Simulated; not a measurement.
**Formation energy and levels of the vacancy V_F in InF3 (R-3c)**

Aim: at which Fermi levels does V_F in InF3 (R-3c) change its charge? The model is a cell of 64 host atoms with 1 F taken out.

Calculated with an electronic-structure code; place-levels on PBEsol runs: charge-transition levels and formation energies with image-charge correction and potential alignment at the atomic sites.

Most raw output is cut from this account.

## (1) The starting structure

The cell holds 63 atoms: 16 In and 47 F. Its edges and angles: a = 11.500 Å, b = 11.500 Å, c = 11.500 Å, α = 55.9°, β = 55.9°, γ = 55.9°. It derives from InF3 (space group R-3c). Nearest the centre at fractional (0.313, 0.437, 0.625): In56 at 2.08 Å, In10 at 2.08 Å, F35 at 2.93 Å, F11 at 2.93 Å, F12 at 2.93 Å, F18 at 2.93 Å, F46 at 2.95 Å, F14 at 2.95 Å.

Coordinates:

```xyz
63
Lattice="5.3935 3.1140 9.6680 -5.3935 3.1140 9.6680 0.0000 -6.2279 9.6680" Properties=species:S:1:pos:R:3 pbc="T T T"
In    0.0000    0.0000    0.0000
In    0.0000    0.0000    7.2510
F     1.6810   -0.2024    8.4595
F    -1.0158   -1.3546    8.4595
F     0.6652   -1.5570    6.0425
F     1.0158    1.3546    6.0425
F    -1.6810    0.2024    6.0425
F    -0.6652    1.5570    8.4595
In    0.0000   -3.1140    4.8340
In    0.0000   -3.1140   12.0850
F     1.6810   -3.3163   13.2935
F    -1.0158   -4.4686   13.2935
F     0.6652   -4.6709   10.8765
F     1.0158   -1.7594   10.8765
F    -1.6810   -2.9116   10.8765
In   -2.6968    1.5570    4.8340
In   -2.6968    1.5570   12.0850
F    -1.0158    1.3546   13.2935
F    -3.7125    0.2024   13.2935
F    -2.0315    0.0000   10.8765
F    -1.6810    2.9116   10.8765
F    -4.3778    1.7594   10.8765
F    -3.3620    3.1140   13.2935
In   -2.6968   -1.5570    9.6680
In   -2.6968   -1.5570   16.9190
F    -1.0158   -1.7594   18.1275
F    -3.7125   -2.9116   18.1275
F    -2.0315   -3.1140   15.7105
F    -1.6810   -0.2024   15.7105
F    -4.3778   -1.3546   15.7105
F    -3.3620    0.0000   18.1275
In    2.6968    1.5570    4.8340
In    2.6968    1.5570   12.0850
F     4.3778    1.3546   13.2935
F     1.6810    0.2024   13.2935
F     3.3620    0.0000   10.8765
F     3.7125    2.9116   10.8765
F     1.0158    1.7594   10.8765
F     2.0315    3.1140   13.2935
In    2.6968   -1.5570    9.6680
In    2.6968   -1.5570   16.9190
F     4.3778   -1.7594   18.1275
F     1.6810   -2.9116   18.1275
F     3.3620   -3.1140   15.7105
F     3.7125   -0.2024   15.7105
F     1.0158   -1.3546   15.7105
F     2.0315    0.0000   18.1275
In    0.0000    3.1140    9.6680
In    0.0000    3.1140   16.9190
F     1.6810    2.9116   18.1275
F    -1.0158    1.7594   18.1275
F     0.6652    1.5570   15.7105
F     1.0158    4.4686   15.7105
F    -1.6810    3.3163   15.7105
F    -0.6652    4.6709   18.1275
In    0.0000    0.0000   14.5020
In    0.0000    0.0000   21.7530
F     1.6810   -0.2024   22.9615
F    -1.0158   -1.3546   22.9615
F     0.6652   -1.5570   20.5445
F     1.0158    1.3546   20.5445
F    -1.6810    0.2024   20.5445
F    -0.6652    1.5570   22.9615
```

Known beforehand: the electronic dielectric constant, (2.34, 2.34, 2.39), and the static one, (6.02, 6.02, 6.89), from a response run on this crystal (DFPT, PBEsol) at that run's own cell.

The cell's shortest repeat is 10.8 Å.

## (2) The runs of each charge state

Levels follow from differences of total energies between charge states, each relaxed by itself.

Random displacements of about 0.05 Å break the site symmetry at the start, so that the relaxation can reach a distorted minimum if there is one. Forces are taken at one point at (¼, ¼, ¼). The cell holds 1 electron more than the neutral one, with a uniform background that keeps it neutral on the whole.

The sampling was tested on the host first: at the k-points planned (1x1x1 shifted 0.25 0.25 0.25) its energy lies 0.001 eV an atom from the dense-mesh value, under the bound of 0.02 eV set for this test; that bounds the host's error, not the defect's.

One of the inputs; charge, spin and start change from state to state.

The input, qm1.relax/input.yaml:

```yaml
crystal:
  lattice:
    - [2.69676968, 1.5569807, 4.83400228]
    - [-2.69676968, 1.5569807, 4.83400228]
    - [0.0, -3.1139614, 4.83400228]
  atoms:
    - { symbol: In, position: [0.0, 0.0, 0.0] }
    - { symbol: In, position: [0.5, 0.5, 0.5] }
    - { symbol: F, position: [0.87334068, 0.25, 0.62665932] }
    - { symbol: F, position: [0.25, 0.62665932, 0.87334068] }
    - { symbol: F, position: [0.37334068, 0.12665932, 0.75] }
    - { symbol: F, position: [0.75, 0.37334068, 0.12665932] }
    - { symbol: F, position: [0.12665932, 0.75, 0.37334068] }
    - { symbol: F, position: [0.62665932, 0.87334068, 0.25] }
  supercell: [2, 2, 2]
  defects: [{ vacancy: 15 }]
total_charge: -1
basis:
  ecutwfc: 420
  xc_grid: 2
hamiltonian:
  xc: pbesol
kpoints:
  mp_grid: { grid: [1, 1, 1], shift: [0.25, 0.25, 0.25] }
scf:
  occupations: { method: fixed }
  max_iter: 80
output:
  forces: true
  charged_corrections: { epsilon: [2.34, 2.34, 2.39], static_epsilon: [6.02, 6.02, 6.89] }
relax:
  f_tol: 0.02
  max_steps: 80
  random_displacement: { amplitude: 0.05, seed: 9568 }
checkpoint:
  write: "../qm1.relax.run"
  compress: false
  write_wavefunctions: true
  write_every: 100000
```

On the command line:

```console
dft run input.yaml --threads 4 --pin off --max-ram 7536MiB --backend cpu --events-out ev --progress --plain --runs-dir out
```

Defect states can disperse in a cell of this size, so the energy is taken again at a 2×2×2 shifted mesh, on the relaxed structure.

The run of this state that the levels use, under PBEsol:

The input, qm1.point/input.yaml:

```yaml
crystal:
  checkpoint: "../qm1.relax.run"
  host: checkpoint
total_charge: -1
basis:
  ecutwfc: 420
  xc_grid: 2
hamiltonian:
  xc: pbesol
kpoints:
  mp_grid: { grid: [2, 2, 2], shift: [0.5, 0.5, 0.5] }
scf:
  occupations: { method: fermi_dirac, width: 0.01 }
  max_iter: 80
output:
  forces: true
  eigenvalues: true
  charged_corrections:
    epsilon: [2.34, 2.34, 2.39]
    static_epsilon: [6.02, 6.02, 6.89]
    defect_position: [0.31333, 0.43667, 0.625]
  eigenstates: { localisation: true }
  populations: true
  band_densities: [{ bands: [v1, v1] }, { bands: [c1, c1] }]
  write_density: true
  write_potential: true
  volumetric_format: npy
  elf: true
checkpoint:
  read: "../qm1.relax.run"
  write: "../qm1.point.run"
  compress: false
  write_wavefunctions: false
  write_every: 100000
```

Relaxations under PBEsol at one point at (¼, ¼, ¼); times on 4 threads of Arm Neoverse V1, shared host:

| charge | moment (μB) | occupations | outcome | steps | largest displacement against the far atoms (Å) | time |
| --- | --- | --- | --- | --- | --- | --- |
| −1 | 0 | fixed | converged | 8 | 0.50 | 2.1 min |
| 0 | 1 | fixed | converged | 6 | 0.24 | 3.5 min |
| +1 | 0 | fixed | converged | 6 | 0.32 | 1.7 min |

Single points under PBEsol at a 2×2×2 shifted mesh; times on 4 threads of Arm Neoverse V1, shared host:

| charge | moment (μB) | occupations | outcome | time |
| --- | --- | --- | --- | --- |
| −1 | 0 | fermi-dirac | converged | 1.8 min |
| 0 | 1 | fermi-dirac | converged | 4.3 min |
| +1 | 0 | fermi-dirac | converged | 95 s |

Distances (Å) from the ideal centre to the nearest atoms after relaxation with PBEsol:

| charge | moment (μB) | 1. | 2. | 3. | 4. | 5. | 6. |
| --- | --- | --- | --- | --- | --- | --- | --- |
| −1 | 0 | In 1.60 | In 1.62 | F 2.79 | F 2.80 | F 2.84 | F 2.84 |
| 0 | 1 | In 2.30 | In 2.31 | F 2.82 | F 2.82 | F 2.84 | F 2.84 |
| +1 | 0 | In 2.39 | In 2.40 | F 2.80 | F 2.81 | F 2.83 | F 2.83 |

## (3) Levels against the band edges, PBEsol

A charged cell interacts with its images and the background, and its potential has another zero than the host's. place-levels removes the first by a point-charge model, screened by the static dielectric constant since the ions have relaxed around the charge, and the second by comparing potentials at atoms far from the defect.

The host is a run of the defect-free crystal in the same cutoffs, grids and k-points, so that basis and sampling errors cancel in part in the differences. The host is run in a cell of 8 atoms on a matching mesh. Its band edges are searched through the zone by a band path, so the gap is smaller than, or equal to, that on the mesh. Chemical potentials are energies per atom of F (F2 molecule), run with the same functional and cutoff.

The input, levels.point.yaml:

```yaml
host:
  run: host.point.run
states: [qm1.point.run, q0_M1.point.run, qp1.point.run]
geometry_from:
  qm1.point.run: qm1.relax.run
  q0_M1.point.run: q0_M1.relax.run
  qp1.point.run: qp1.relax.run
  host.point.run: host.relax.run
chemical_potentials:
  F:
    energy: -797.642924
    dataset: <sha256 of the dataset>
epsilon: [2.34, 2.34, 2.39]
static_epsilon: [6.02, 6.02, 6.89]
vertical:
  - { from: qm1.point.run, to: qm1.point_neutral.run }
  - { from: qp1.point.run, to: qp1.point_neutral.run }
```

On the command line:

```console
dft place-levels levels.point.yaml -- --threads 4 --pin off --max-ram 7536MiB
```

Run time: 0.35 s. Hardware: 4 threads of Arm Neoverse V1, shared host.

Under PBEsol the gap is 4.17 eV, (+1/0) 4.22 (outside the gap), (0/−1) 3.63 eV; the steps are inverted, so the lowest state changes at (+1/−1) 3.93 eV.

Levels between the charges placed, in eV above the valence top:

|  | gap (eV) | (+1/0) | (0/−1) |
| --- | --- | --- | --- |
| PBEsol | 4.17 | 4.22 | 3.63 |

Corrections by state:

| charge | moment (μB) | image terms and alignment (eV) | band filling (eV) | ε used | over the lowest of its charge, as the program ranks them, band filling apart (eV) |
| --- | --- | --- | --- | --- | --- |
| +1 | 0.0 | 0.213 | - | principal values (6.02, 6.02, 6.89) | 0.000 |
| 0 | 1.0 | 0.000 | - | - | 0.000 |
| −1 | 0.0 | 0.341 | - | principal values (6.02, 6.02, 6.89) | 0.000 |

The charged structures listed were also run neutral, and place-levels reads from each pair, by the potential or the spins, how wide the charge is by which they differ; that can be the carrier of either run.

| charge | rms radius (Å) | spread where it is widest against the cell (Å) | wide from (Å) | reading |
| --- | --- | --- | --- | --- |
| +1 | 4.7 | 2.73 | 1.54 | wide |
| −1 | 2.3 | 1.34 | 1.54 | narrow |

The neutral runs of these pairs need not share the spin of the lowest neutral state, and very wide values only mean spread over the cell.

From the program's caveats on the states, each cut to its opening words:

- charge +1: it parts from the run at its places by a charge that spreads by about 2.7 Å along one vector (1.5 Å or more is wide), by its potential at epsilon [2.34, 2.34, [...]
- charge +1: its alignment with the host at atomic sites is doubtful: the mean over the far sites moves by +0.0537 eV from their farther parts to their nearer, more than [...]
- charge +1: its displacements don't fall off away from the defect: farther atoms stand 0.072 Å off the host's places
- charge 0 (1 μB): its displacements don't fall off away from the defect: farther atoms stand 0.055 Å off the host's places
- charge 0 (1 μB): its moments are held at its close (magnetization.spin_locking), by a field of 0.183 eV a Bohr magneton, and its energy and levels are of the state that this [...]
- charge −1: its alignment with the host at atomic sites is doubtful: the mean over the far sites moves by -0.0861 eV from their farther parts to their nearer, more than [...]
- charge −1: its displacements don't fall off away from the defect: farther atoms stand 0.088 Å off the host's places

The host's formation energy from the elements is -2.497 eV per atom; it sets how far the chemical potentials can move.

Limit set by the element alone; other compounds of these elements are not counted. Chemical potentials from the elements' reference states: F 0.00 eV, In -9.99 eV. Formation energies (F-rich), with the Fermi level at the valence top and at the conduction bottom (gap 4.17 eV):

| charge | at valence top (eV) | at conduction bottom (eV) | correction included (eV) |
| --- | --- | --- | --- |
| +1 | 0.66 | 4.84 | 0.21 |
| 0 | 4.88 | 4.88 | 0.00 |
| −1 | 8.51 | 4.34 | 0.34 |

| Fermi level (eV) | lowest formation energy (eV) |
| --- | --- |
| 0.00 | 0.66 |
| 0.38 | 1.04 |
| 0.76 | 1.42 |
| 1.14 | 1.80 |
| 1.52 | 2.18 |
| 1.90 | 2.56 |
| 2.28 | 2.94 |
| 2.66 | 3.32 |
| 3.04 | 3.70 |
| 3.42 | 4.08 |
| 3.79 | 4.46 |
| 4.17 | 4.34 |

Limit set by the element alone; other compounds of these elements are not counted. Chemical potentials from the elements' reference states: In 0.00 eV, F -3.33 eV. Formation energy by charge state (In-rich; gap 4.17 eV):

| charge | at valence top (eV) | at conduction bottom (eV) | correction included (eV) |
| --- | --- | --- | --- |
| +1 | -2.67 | 1.51 | 0.21 |
| 0 | 1.55 | 1.55 | 0.00 |
| −1 | 5.18 | 1.01 | 0.34 |

Fermi level (eV), lowest formation energy (eV) and a bar from the least value:
```
     0.00      -2.67 
     0.38      -2.29 ###
     0.76      -1.91 ######
     1.14      -1.53 #########
     1.52      -1.15 ############
     1.90      -0.77 ###############
     2.28      -0.39 ##################
     2.66      -0.01 #####################
     3.04       0.37 ########################
     3.42       0.75 ###########################
     3.79       1.13 ##############################
     4.17       1.01 #############################
```

## (4) Effect of the sampling

The relaxations' own energies give the levels at their sampling, for comparison.

The input, levels.relax_mesh.yaml:

```yaml
host:
  run: host.relax.run
states: [qm1.relax.run, q0_M1.relax.run, qp1.relax.run]
chemical_potentials:
  F:
    energy: -797.642924
    dataset: <sha256 of the dataset>
```

On the command line:

```console
dft place-levels levels.relax_mesh.yaml -- --threads 4 --pin off --max-ram 7536MiB
```

It took 0.12 s on 4 threads.

Levels between neighbouring charges, in eV above the valence top:

|  | gap (eV) | (+1/0) | (0/−1) |
| --- | --- | --- | --- |
| one point at (¼, ¼, ¼) | 4.17 | 3.88 | 3.85 |
| a 2×2×2 shifted mesh | 4.17 | 4.22 | 3.63 |

Going from one point at (¼, ¼, ¼) to a 2×2×2 shifted mesh moves the levels that carry no band-filling term by up to 0.33 eV and formation energies against the elements by up to 0.33 eV.

## (5) place-levels, r2SCAN

r2SCAN on the same structure is run to see how far the result rests on the functional, though not on the errors that semilocal functionals share; the sampling changes too, to one point at (¼, ¼, ¼), so differences hold both changes.

The input, qm1.r2scan/input.yaml:

```yaml
crystal:
  checkpoint: "../qm1.relax.run"
  host: checkpoint
total_charge: -1
basis:
  ecutwfc: 500
  xc_grid: 2
hamiltonian:
  xc: r2scan
kpoints:
  mp_grid: { grid: [1, 1, 1], shift: [0.25, 0.25, 0.25] }
scf:
  occupations: { method: fermi_dirac, width: 0.01 }
  max_iter: 80
output:
  forces: true
  eigenvalues: true
  charged_corrections:
    epsilon: [2.34, 2.34, 2.39]
    static_epsilon: [6.02, 6.02, 6.89]
    defect_position: [0.31333, 0.43667, 0.625]
checkpoint:
  write: "../qm1.r2scan.run"
  compress: false
  write_wavefunctions: false
  write_every: 100000
```

It took 41 s on 4 threads; peak memory 2.7 GiB; 2.7 min of CPU time.

The input, levels.r2scan.yaml:

```yaml
host:
  run: host.r2scan.run
states: [qm1.r2scan.run, q0_M1.r2scan.run, qp1.r2scan.run]
geometry_from:
  qm1.r2scan.run: qm1.relax.run
  q0_M1.r2scan.run: q0_M1.relax.run
  qp1.r2scan.run: qp1.relax.run
  host.r2scan.run: host.relax.run
chemical_potentials:
  F:
    energy: -806.855705
    dataset: <sha256 of the dataset>
```

On the command line:

```console
dft place-levels levels.r2scan.yaml -- --threads 4 --pin off --max-ram 7536MiB
```

Wall time 0.2 s (4 threads).

Under r2SCAN the gap is 5.10 eV, (+1/0) 4.72, (0/−1) 4.11 eV; the steps are inverted, so the lowest state changes at (+1/−1) 4.41 eV.

## (6) The ladder

Levels between neighbouring charges, in eV above each run's own valence top:

|  | gap (eV) | (+1/0) | (0/−1) | CPU time a state at this stage (restarts are quicker than cold starts) |
| --- | --- | --- | --- | --- |
| PBEsol, 2×2×2 shifted mesh | 4.17 | 4.22 | 3.63 | 9.9 min |
| r2SCAN on PBEsol structures, (¼, ¼, ¼) | 5.10 | 4.72 | 4.11 | 4.4 min |

## (7) What came out

```json
{"gap of the host": "4.17 eV (PBEsol)", "level (plus 1/0)": "4.22 eV above the valence top, past the conduction bottom, not a change between lowest states", "level (0/minus 1)": "3.63 eV above the valence top, not a change between lowest states", "level (plus 1/minus 1)": "3.93 eV above the valence top", "lowest of the charges placed, just above the valence top (0.02 eV)": "+1", "lowest of the charges placed, just below the conduction bottom (0.02 eV)": "−1", "lowest formation energy at mid-gap of the charges run, F-rich": "2.75 eV", "lowest formation energy at mid-gap of the charges run, In-rich": "-0.58 eV"}
```

**Reading.** Of the charges placed (−1, 0 and +1), the lowest changes at 3.93 eV (+1/−1) above the valence top, in a gap of 4.17 eV. (+1/−1) passes over charge 0, which lies 0.29 eV above the two there; a lower structure or spin state of it, if missed, would change that. Charges above +1 and below −1 were not placed, so these runs say nothing of levels that involve them. States placed: +1 at 0 μB; 0 at 1 μB; −1 at 0 μB. Other spin states or structures, where not listed, weren't placed. Going from one point at (¼, ¼, ¼) to a 2×2×2 shifted mesh moves the levels that carry no band-filling term by up to 0.33 eV and formation energies against the elements by up to 0.33 eV. The program doubts the alignment of potentials for at least one state, a sign that the cell is small. Limits: PBEsol makes the gap too small and tends to spread out bound carriers; where a gas molecule sets a chemical potential or the host's formation energy, its binding is uncorrected; spin–orbit coupling, which can matter with heavy atoms, is left out; force components of up to 0.18 eV/Å remain in a run at the final settings.

[Logs are printed without paths, hosts, clocks, repeated set-up lines and the standing remarks that a program may print on its own settings, such as how far it seeks lower states.]

[Hosts, paths, dates, database ids (printed as entryN), source tags and the programs' standing remarks are cut or masked in the printed files.]

[Where a table of states has a column of steps, it counts the stored structures, which are thinned; the runs took as many ionic steps or more.]

[A defect's name tells the site on which it was built; relaxed atoms can leave that site.]

[For some hosts the program warned that the k-mesh of the response run may be too coarse for force constants and the static dielectric constant; such warnings are not shown here.]
